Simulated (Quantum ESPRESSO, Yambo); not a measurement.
Planning a run of Quantum ESPRESSO 7.5 on HgS (Cinnabar). The input:

```
&control
  calculation = 'nscf'
  prefix = 'x'
  outdir = 'o'
  pseudo_dir = 'pseudo'
/
&system
  ibrav = 0
  nat = 6
  ntyp = 2
  ecutwfc = 58.0
  nbnd = 135
  force_symmorphic = .true.
/
&electrons
  conv_thr = 1e-9
  electron_maxstep = 80
  diago_full_acc = .true.
  diago_thr_init = 5e-6
/
ATOMIC_SPECIES
  Hg 200.59 Hg.upf
  S 32.06 S.upf
CELL_PARAMETERS angstrom
  4.1450000000 -0.0000000000 0.0000000000
  -2.0725000000 3.5896752987 0.0000000000
  0.0000000000 0.0000000000 9.4960000000
ATOMIC_POSITIONS crystal
  Hg 0.7118112699 0.0000000000 0.6666666667
  Hg 0.0000000000 0.7118112699 0.3333333333
  Hg 0.2881822717 0.2881822717 0.0000000000
  S 0.5010203303 0.0000000000 0.1666666667
  S 0.0000000000 0.5010203303 0.8333333333
  S 0.4989732113 0.4989732113 0.5000000000
K_POINTS automatic
  6 6 2 0 0 0
```

```sh
OMP_NUM_THREADS=1 mpirun -n 32 pw.x -nk 4 -in pw.in > pw.out
```

**Question.** Estimate wall time and host memory on 32 MPI ranks of Arm Neoverse V2, shared host.

It took 16 s; on shared hardware allow 8.1 s to 33 s. Peak host memory was 1.9 GiB.

[Paths, hosts, dates, memory and timing lines, banners, echoed tables and standing remarks are left out of the program output.]

[Logs are printed without paths, hosts, clocks, repeated set-up lines and the standing remarks that a program may print on its own settings, such as how far it seeks lower states.]

[Runs of the session that timed out or met a known fault of the program may be left out.]

[Hosts, paths, dates, database ids (printed as entryN), source tags and the programs' standing remarks are cut or masked in the printed files.]
